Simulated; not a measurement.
# Charge state +2 of Sc_Li in LiF (Fm-3m)

One charge state (+2) of a substitutional impurity in LiF (Fm-3m), run in a cell of 54 host atoms with 1 Li taken out and 1 Sc put in.

Calculated with an electronic-structure code; plane-wave PAW DFT, PBEsol; relaxation and single points of a defect supercell at fixed charge in a uniform background.

### 1. The structure

The cell holds 54 atoms: 26 Li, 27 F and 1 Sc. Its edges and angles: a = 8.499 Å, b = 8.499 Å, c = 8.499 Å, α = 60.0°, β = 60.0°, γ = 60.0°. It derives from LiF (space group Fm-3m). Nearest the centre at fractional (0.667, 0.667, 0.333): Sc51 at 0.00 Å, F28 at 2.00 Å, F34 at 2.00 Å, F32 at 2.00 Å, F44 at 2.00 Å, F46 at 2.00 Å, F50 at 2.00 Å, Li13 at 2.83 Å. The cell carries charge +2.

Screening for the image-charge correction: ε∞ = 2.09, ε0 = 9.46, from a response run on this crystal (DFPT, PBEsol) at that run's own cell.

The cell's shortest repeat is 8.5 Å.

### 2. Geometry, PBEsol

Random displacements of about 0.05 Å break the site symmetry at the start, so that the relaxation can reach a distorted minimum if there is one. Forces are taken at one point at (¼, ¼, ¼). The cell holds 2 electrons fewer than the neutral one, with a uniform background that keeps it neutral on the whole.

Input file qp2.relax/input.yaml:

```yaml
crystal:
  lattice:
    - [0.0, 6.00988155, 6.00988155]
    - [6.00988155, 0.0, 6.00988155]
    - [6.00988155, 6.00988155, 0.0]
  atoms:
    - { symbol: Li, position: [0.0, 0.0, 0.0] }
    - { symbol: F, position: [0.16666667, 0.16666667, 0.16666667] }
    - { symbol: Li, position: [0.0, 0.0, 0.33333333] }
    - { symbol: F, position: [0.16666667, 0.16666667, 0.5] }
    - { symbol: Li, position: [0.0, 0.0, 0.66666667] }
    - { symbol: F, position: [0.16666667, 0.16666667, 0.83333333] }
    - { symbol: Li, position: [0.0, 0.33333333, 0.0] }
    - { symbol: F, position: [0.16666667, 0.5, 0.16666667] }
    - { symbol: Li, position: [0.0, 0.33333333, 0.33333333] }
    - { symbol: F, position: [0.16666667, 0.5, 0.5] }
    - { symbol: Li, position: [0.0, 0.33333333, 0.66666667] }
    - { symbol: F, position: [0.16666667, 0.5, 0.83333333] }
    - { symbol: Li, position: [0.0, 0.66666667, 0.0] }
    - { symbol: F, position: [0.16666667, 0.83333333, 0.16666667] }
    - { symbol: Li, position: [0.0, 0.66666667, 0.33333333] }
    - { symbol: F, position: [0.16666667, 0.83333333, 0.5] }
    - { symbol: Li, position: [0.0, 0.66666667, 0.66666667] }
    - { symbol: F, position: [0.16666667, 0.83333333, 0.83333333] }
    - { symbol: Li, position: [0.33333333, 0.0, 0.0] }
    - { symbol: F, position: [0.5, 0.16666667, 0.16666667] }
    - { symbol: Li, position: [0.33333333, 0.0, 0.33333333] }
    - { symbol: F, position: [0.5, 0.16666667, 0.5] }
    - { symbol: Li, position: [0.33333333, 0.0, 0.66666667] }
    - { symbol: F, position: [0.5, 0.16666667, 0.83333333] }
    - { symbol: Li, position: [0.33333333, 0.33333333, 0.0] }
    - { symbol: F, position: [0.5, 0.5, 0.16666667] }
    - { symbol: Li, position: [0.33333333, 0.33333333, 0.33333333] }
    - { symbol: F, position: [0.5, 0.5, 0.5] }
    - { symbol: Li, position: [0.33333333, 0.33333333, 0.66666667] }
    - { symbol: F, position: [0.5, 0.5, 0.83333333] }
    - { symbol: Li, position: [0.33333333, 0.66666667, 0.0] }
    - { symbol: F, position: [0.5, 0.83333333, 0.16666667] }
    - { symbol: Li, position: [0.33333333, 0.66666667, 0.33333333] }
    - { symbol: F, position: [0.5, 0.83333333, 0.5] }
    - { symbol: Li, position: [0.33333333, 0.66666667, 0.66666667] }
    - { symbol: F, position: [0.5, 0.83333333, 0.83333333] }
    - { symbol: Li, position: [0.66666667, 0.0, 0.0] }
    - { symbol: F, position: [0.83333333, 0.16666667, 0.16666667] }
    - { symbol: Li, position: [0.66666667, 0.0, 0.33333333] }
    - { symbol: F, position: [0.83333333, 0.16666667, 0.5] }
    - { symbol: Li, position: [0.66666667, 0.0, 0.66666667] }
    - { symbol: F, position: [0.83333333, 0.16666667, 0.83333333] }
    - { symbol: Li, position: [0.66666667, 0.33333333, 0.0] }
    - { symbol: F, position: [0.83333333, 0.5, 0.16666667] }
    - { symbol: Li, position: [0.66666667, 0.33333333, 0.33333333] }
    - { symbol: F, position: [0.83333333, 0.5, 0.5] }
    - { symbol: Li, position: [0.66666667, 0.33333333, 0.66666667] }
    - { symbol: F, position: [0.83333333, 0.5, 0.83333333] }
    - { symbol: Li, position: [0.66666667, 0.66666667, 0.0] }
    - { symbol: F, position: [0.83333333, 0.83333333, 0.16666667] }
    - { symbol: Sc, position: [0.66666667, 0.66666667, 0.33333333] }
    - { symbol: F, position: [0.83333333, 0.83333333, 0.5] }
    - { symbol: Li, position: [0.66666667, 0.66666667, 0.66666667] }
    - { symbol: F, position: [0.83333333, 0.83333333, 0.83333333] }
  host:
    repeats: [3, 3, 3]
    atoms:
      - { symbol: Li, position: [0.0, 0.0, 0.0] }
      - { symbol: F, position: [0.5, 0.5, 0.5] }
total_charge: 2
basis:
  ecutwfc: 420
  xc_grid: 2
hamiltonian:
  xc: pbesol
  pseudopotentials: { kind: paw, paw: { folder: soft_1 }, xc_functional: pbe }
kpoints:
  mp_grid: { grid: [1, 1, 1], shift: [0.25, 0.25, 0.25] }
scf:
  occupations: { method: fixed }
  max_iter: 100
output:
  forces: true
  charged_corrections:
    epsilon: 2.09
    static_epsilon: 9.46
    defect_position: [0.666667, 0.666667, 0.333333]
relax:
  f_tol: 0.02
  max_steps: 80
  random_displacement: { amplitude: 0.05, seed: 595 }
checkpoint:
  write: "../qp2.relax.run"
  compress: false
  write_wavefunctions: true
  write_every: 100000
```

The run is started by

```
$ dft run input.yaml --threads 4 --pin off --max-ram 7536MiB --backend cpu --events-out ev --progress --plain --runs-dir out
```

Numbers of over 12 decimals in the logs are rounded to 6 here.

The log of the run:

```text
[... repeated set-up lines and file paths are left out, and long positions are rounded to six places ...]
Engine: dft, aarch64-unknown-linux-gnu
Pseudopotentials: kind: paw
Pseudopotential: Li, paw, valence charge 3, recommended cutoff 420 eV (normal), soft_1/Li.paw
Pseudopotential: F, paw, valence charge 7, recommended cutoff 420 eV (normal), soft_1/F.paw
Pseudopotential: Sc, paw, valence charge 11, recommended cutoff 420 eV (normal), soft_1/Sc.paw
Functional definition: PBEsol
  exchange = pbesol_x
  correlation = pbesol_c
Crystal: 54 atoms, lattice volume = 434.138 Å³
Basis set: ecut = 420 eV, 8441 PW (Γ), exchange–correlation on 120×120×120 points (8 copies of the dense FFT grid, shifted against one another)
Bands: 192, of which v1, the nominal top of the filled ones, is band 138 counted from 1 (137 counted from 0)
Symmetry: 1 space group operations
k-points: 1
Non-local potential: Li, projectors of the file, l = 0: 3, l = 1: 2, l = 2: 1
Non-local potential: F, projectors of the file, l = 0: 2, l = 1: 2, l = 2: 1
Non-local potential: Sc, projectors of the file, l = 0: 3, l = 1: 2, l = 2: 3, l = 3: 1
PAW form: soft (Blöchl's): semilocal exchange-correlation on the pseudo side does not see the compensation charge
PAW frozen core: F, regenerated for the run's functional, and the local potential with it (the file was generated under x = pbe(κ = 0.804, μ = 0.219515), c = pbe(β = 0.066725))
PAW frozen core: Sc, regenerated for the run's functional, and the local potential with it (the file was generated under x = pbe(κ = 0.804, μ = 0.219515), c = pbe(β = 0.066725))
PAW one-centre angular grid: Li, 110 points (default); XC on 64 Gauss nodes
PAW one-centre angular grid: F, 110 points (default); XC on 64 Gauss nodes
PAW one-centre angular grid: Sc, 590 points (default); XC on 64 Gauss nodes
Initial density: superposition of atomic densities (chi_scale 0.1, normalization cell, long waves kept (reshape's long-wave potential 0.33 eV rms))
Initial wavefunctions: pseudopotential atomic-orbital guess
Functional: x = pbesol(κ = 0.804, μ = 0.123457), c = pbesol(β = 0.046)
SCF iter   1: F=—  HF=-29098.670782 eV  |F-HF|=—  |Δ(HF+E_count)|=         —  Δρ=1.09e-1  dr2=6.76e1  ethr=3.10e-3  ⟨swp⟩=4.0  Hψ=573  notcnv=0  defer=49
preconditioner: auto → Resta (q_TF=auto, 2.530 Å⁻¹)  ε∞=3.0  [insulator: Δε(μ)=0.009 eV  Ē_g=18.472 eV  n_scr=112 (ndim 8)  ℏωp=26.2 eV  f_vac=0.000  ε∞_Penn≈3.0]
SCF iter   2: F=—  HF=-29098.333066 eV  |F-HF|=—  |Δ(HF+E_count)|=   3.38e-1  Δρ=6.09e-2  dr2=1.25e1  ethr=3.10e-3  ⟨swp⟩=4.0  Hψ=349  notcnv=0  defer=50
SCF iter   3: F=—  HF=-29096.317870 eV  |F-HF|=—  |Δ(HF+E_count)|=    2.02e0  Δρ=2.88e-2  dr2=3.08e0  ethr=3.10e-3  ⟨swp⟩=3.0  Hψ=344  notcnv=0  defer=51
SCF iter   4: F=—  HF=-29096.335232 eV  |F-HF|=—  |Δ(HF+E_count)|=   1.74e-2  Δρ=1.13e-2  dr2=3.24e-1  ethr=1.12e-3  ⟨swp⟩=3.0  Hψ=488  notcnv=0  defer=51
SCF iter   5: F=—  HF=-29096.358764 eV  |F-HF|=—  |Δ(HF+E_count)|=   2.35e-2  Δρ=5.45e-3  dr2=1.84e-1  ethr=1.17e-4  ⟨swp⟩=2.0  Hψ=311  notcnv=0  defer=51
SCF iter   6: F=—  HF=-29096.312287 eV  |F-HF|=—  |Δ(HF+E_count)|=   4.65e-2  Δρ=1.41e-3  dr2=7.83e-3  ethr=6.67e-5  ⟨swp⟩=3.0  Hψ=286  notcnv=0  defer=52
SCF iter   7: F=—  HF=-29096.311066 eV  |F-HF|=—  |Δ(HF+E_count)|=   1.22e-3  Δρ=6.90e-4  dr2=1.97e-3  ethr=2.84e-6  ⟨swp⟩=2.0  Hψ=305  notcnv=0  defer=52
SCF iter   8: F=—  HF=-29096.310604 eV  |F-HF|=—  |Δ(HF+E_count)|=   4.62e-4  Δρ=2.09e-4  dr2=2.82e-4  ethr=7.14e-7  ⟨swp⟩=2.0  Hψ=283  notcnv=0  defer=52
SCF iter   9: F=—  HF=-29096.310533 eV  |F-HF|=—  |Δ(HF+E_count)|=   7.16e-5  Δρ=4.64e-5  dr2=1.25e-5  ethr=1.02e-7  ⟨swp⟩=2.0  Hψ=283  notcnv=0  defer=52
SCF iter  10: F=-29096.310528 eV  HF=-29096.310529 eV  |F-HF|=1.16e-6  |Δ(HF+E_count)|=   3.67e-6  Δρ=2.53e-5  dr2=1.62e-6  ethr=3.62e-9  ⟨swp⟩=3.0  Hψ=472  notcnv=0
SCF 1 converged in 10 iterations: F = -29096.310528 eV  dr2 = 1.62e-6
  greatest PAW one-centre occupation: 1.000 electrons in one spin orbital (limit 2), on the Li atom at site 12 (counted from 0), in its partial waves of l = 0
relax step   1: F+E_penalty+E_count = -29096.31052781 eV  Δ(F+E_penalty+E_count) = +0.000e0 eV  max|allowed force component| = 1.314e0 eV/Å  Δτ_max = 0.0000 Å  (10 SCF iters, dr2 threshold 1.00e-5 eV, accepted)
[... the SCF cycles and remarks between the steps are left out from here to the last step ...]
relax step   2: F+E_penalty+E_count = -29097.58669425 eV  Δ(F+E_penalty+E_count) = -1.276e0 eV  max|allowed force component| = 7.023e-1 eV/Å  Δτ_max = 0.0943 Å  (6 SCF iters, dr2 threshold 1.00e-4 eV, accepted)
relax step   3: F+E_penalty+E_count = -29098.16084478 eV  Δ(F+E_penalty+E_count) = -5.742e-1 eV  max|allowed force component| = 7.848e-2 eV/Å  Δτ_max = 0.1240 Å  (6 SCF iters, dr2 threshold 3.08e-5 eV, accepted)
relax step   4: F+E_penalty+E_count = -29098.16136395 eV  Δ(F+E_penalty+E_count) = -5.192e-4 eV  max|allowed force component| = 6.462e-2 eV/Å  Δτ_max = 0.0085 Å  (6 SCF iters, accepted)
relax step   5: F+E_penalty+E_count = -29098.15263915 eV  Δ(F+E_penalty+E_count) = +8.725e-3 eV  max|allowed force component| = 8.605e-2 eV/Å  Δτ_max = 0.0286 Å  (7 SCF iters, rejected (line search))
relax step   6: F+E_penalty+E_count = -29098.16148845 eV  Δ(F+E_penalty+E_count) = -1.245e-4 eV  max|allowed force component| = 5.678e-2 eV/Å  Δτ_max = 0.0071 Å  (7 SCF iters, accepted)
relax step   7: F+E_penalty+E_count = -29098.16208261 eV  Δ(F+E_penalty+E_count) = -5.942e-4 eV  max|allowed force component| = 1.952e-3 eV/Å  Δτ_max = 0.0032 Å  (4 SCF iters, dr2 threshold 2.19e-6 eV, accepted)
iter 1 solved again at ethr=1.80e-10 eV; its pass at ethr=3.10e-3 eV (dr2=4.97e-7 eV) is discarded
SCF iter   1: F=—  HF=-29098.162251 eV  |F-HF|=—  |Δ(HF+E_count)|=         —  Δρ=1.32e-5  dr2=4.97e-7  ethr=1.80e-10  ⟨swp⟩=1.0  Hψ=447  notcnv=0  defer=48
SCF iter   2: F=—  HF=-29098.162083 eV  |F-HF|=—  |Δ(HF+E_count)|=   1.68e-4  Δρ=4.52e-6  dr2=1.12e-7  ethr=1.80e-10  ⟨swp⟩=2.0  Hψ=282  notcnv=0  defer=48
SCF iter   3: F=-29098.162083 eV  HF=-29098.162083 eV  |F-HF|=2.98e-9  |Δ(HF+E_count)|=   3.00e-9  Δρ=2.51e-6  dr2=3.83e-8  ethr=3.62e-11  ⟨swp⟩=3.0  Hψ=459  notcnv=0
SCF 8 converged in 3 iterations: F = -29098.162083 eV  dr2 = 3.83e-8
relax step   8: F+E_penalty+E_count = -29098.16208276 eV  Δ(F+E_penalty+E_count) = -1.514e-7 eV  max|allowed force component| = 1.936e-3 eV/Å  Δτ_max = 0.0000 Å  (3 SCF iters, accepted)
NSCF: frozen V_eff on 1 k-points
the band table was solved once a step of the walk had ended and its energy, with any forces and stress, was formed, with the checks that follow a solve (902 applications of the Hamiltonian). They found nothing against the state; [...]
SCF converged after 3 iterations
Free energy (F): -29098.162083 eV
Harris-Foulkes:  -29098.162083 eV  (|F-HF|=2.98e-9)
Internal energy: -29098.162083 eV  (E = F + TS)
E sigma→0 (E₀):  -29098.162083 eV
Fermi energy:    1.557606 eV
--- Per-component energies (eV) ---
  E_band       = -3174.527837
  E_kinetic    = 5999.452293
  E_local      = -18218.140282  (includes V_loc(G=0)·N_el)
  E_nonlocal   = 1995.830744
  E_hartree    = 6341.280104
  E_xc         = -2380.939526
  E_vxc        = -3070.829327  (∫ρ·V_xc dr)
  E_paw        = -6904.979951  (= ΣΔE_a)
  E_vpaw       = -2563.423927  (= ΣTr[D̂ρ^β])
  E_aug_tail   = 0.025620  (compensation charges beyond the density's cutoff)
  E_ewald      = -15931.966061
  E_core_change = 1.274977  (= ΣΔE_core)
  E_smearing   = -0.000000  (= −TS)
  E_closure    = -0.000000  (closes the sum)
  E_deformation_potential = 32.705754  (in the stress; not in F)
  Σ components = -29098.162083   (vs F -29098.162083, Δ=0.00e0)
--- Forces (eV/Å), atoms counted from 1 ---
  atom   1  Li     0.00103714     0.00092647     0.00152782
  atom   2  F      0.00051930     0.00053473     0.00050052
  [... 25 atoms left out ...]
  atom  28  F      0.00062068     0.00076872    -0.00052049
  [... 3 atoms left out ...]
  atom  32  F      0.00071903    -0.00010204     0.00079757
  [... 1 atom left out ...]
  atom  34  F      0.00073689    -0.00080043    -0.00064022
  atom  35  Li    -0.00079437     0.00017199     0.00094015
  [... 8 atoms left out ...]
  atom  44  F     -0.00052970     0.00081482     0.00077653
  [... 1 atom left out ...]
  atom  46  F     -0.00089152     0.00108354    -0.00064150
  atom  47  Li    -0.00001284    -0.00101343     0.00115333
  [... 2 atoms left out ...]
  atom  50  F     -0.00075024    -0.00069379     0.00061380
  atom  51  Sc    -0.00017728    -0.00085907    -0.00033052
  [... 1 atom left out ...]
  atom  53  Li    -0.00009240    -0.00013409     0.00053082
  [... 1 atom left out ...]
  max |Σ_I F_I| component: 1.39e-5 eV/Å
--- Charged-cell corrections in eV (Makov–Payne, q = +2.000 e, ε = 9.460) ---
  F (periodic)     = -29098.162083  (uncorrected; the corrections below are reported, never added to it)
  E_corr1          = +1.161237  (monopole, q²α_M/2εL)
  F Makov-Payne    = -29097.000845  (F + E_corr1; no measured alignment; for a localised charge, not one spread in a band: unchecked)
  no potential alignment in this run, which stands beside a crystal: run the host's input off dft write-host-input, and read the two finished runs by dft place-levels (neither reads a slab, a wire or a sheet, whose cell leaves a vacuum)
--- Band table (eV) ---
  k-point 0: bands = ["-44.7622", "-38.5528", "-38.5396", "-38.5368", [... 184 left out ...] "18.4066", "18.6437", "18.7182", "18.7182"]
--- Relaxed structure (8 steps of the walk, 7 accepted, 0 SCFs on fresh bases) ---
  F+E_penalty+E_count = -29098.16208276 eV   max|allowed force component| = 1.936e-3 eV/Å
  atoms:
    - { symbol: Li, position: [0.005492, 0.003802, -0.004591] }
    - { symbol: F, position: [0.167192, 0.165498, 0.165938] }
    [... 25 atoms left out ...]
    - { symbol: F, position: [0.501434, 0.499758, 0.499826] }
    [... 3 atoms left out ...]
    - { symbol: F, position: [0.501438, 0.831548, 0.168033] }
    [... 1 atom left out ...]
    - { symbol: F, position: [0.501106, 0.831213, 0.499493] }
    - { symbol: Li, position: [0.315998, 0.665491, 0.684920] }
    [... 8 atoms left out ...]
    - { symbol: F, position: [0.833233, 0.499753, 0.168026] }
    [... 1 atom left out ...]
    - { symbol: F, position: [0.832899, 0.499418, 0.499501] }
    - { symbol: Li, position: [0.667168, 0.314308, 0.684943] }
    [... 2 atoms left out ...]
    - { symbol: F, position: [0.832900, 0.831220, 0.167694] }
    - { symbol: Sc, position: [0.667186, 0.665478, 0.333763] }
    [... 1 atom left out ...]
    - { symbol: Li, position: [0.667179, 0.665487, 0.685051] }
    [... 1 atom left out ...]
```

The job ended after 45 s (4 threads of Arm Neoverse N1, shared host; peak memory 0.84 GiB; 2.7 min of CPU time).

The steps of the relaxation:

| step | energy less that of the first step (eV) | largest force component (eV/Å) |
| --- | --- | --- |
| 1 | 0.0000 | 1.3143 |
| 2 | -1.2762 | 0.7023 |
| 3 | -1.8503 | 0.0785 |
| 4 | -1.8508 | 0.0646 |
| 5 | -1.8421 | 0.0860 |
| 6 | -1.8510 | 0.0568 |
| 7 | -1.8516 | 0.0020 |
| 8 | -1.8516 | 0.0019 |

Relaxation step 5 was tried and not accepted.

The atoms that moved most (Å, from the sites as typed, ahead of the random displacement, the mean shift of all atoms taken out):

```
atom      dx      dy      dz  length
Li15   0.000   0.108   0.108   0.153
Li53   0.108   0.108   0.000   0.153
Li45  -0.108   0.000  -0.108   0.153
Li39   0.108   0.000   0.108   0.153
Li33   0.000  -0.108  -0.108   0.153
Li49  -0.108  -0.108   0.000   0.153
 Li9  -0.107   0.107   0.000   0.152
Li13  -0.107   0.000   0.107   0.152
```

The largest force component ends at 0.0019 eV/Å, within the tolerance of 0.02 eV/Å. The energy fell by 1.85 eV, counted from the randomly displaced start.

Neighbours of Sc51 at the end:

```
atom  distance (Å)
 F46         1.992
 F50         1.992
 F44         1.992
 F34         1.992
 F28         1.992
 F32         1.992
Li35         2.985
Li37         2.985
Li21         2.985
Li47         2.985
Li13         2.985
 Li9         2.985
Li49         2.986
Li15         2.986
Li39         2.986
Li53         2.986
```

[end of part 1 of 2]

[Logs are printed without paths, hosts, clocks, repeated set-up lines and the standing remarks that a program may print on its own settings, such as how far it seeks lower states.]

[Hosts, paths, dates, database ids (printed as entryN), source tags and the programs' standing remarks are cut or masked in the printed files.]

[A defect's name tells the site on which it was built; relaxed atoms can leave that site.]

[For some hosts the program warned that the k-mesh of the response run may be too coarse for force constants and the static dielectric constant; such warnings are not shown here.]
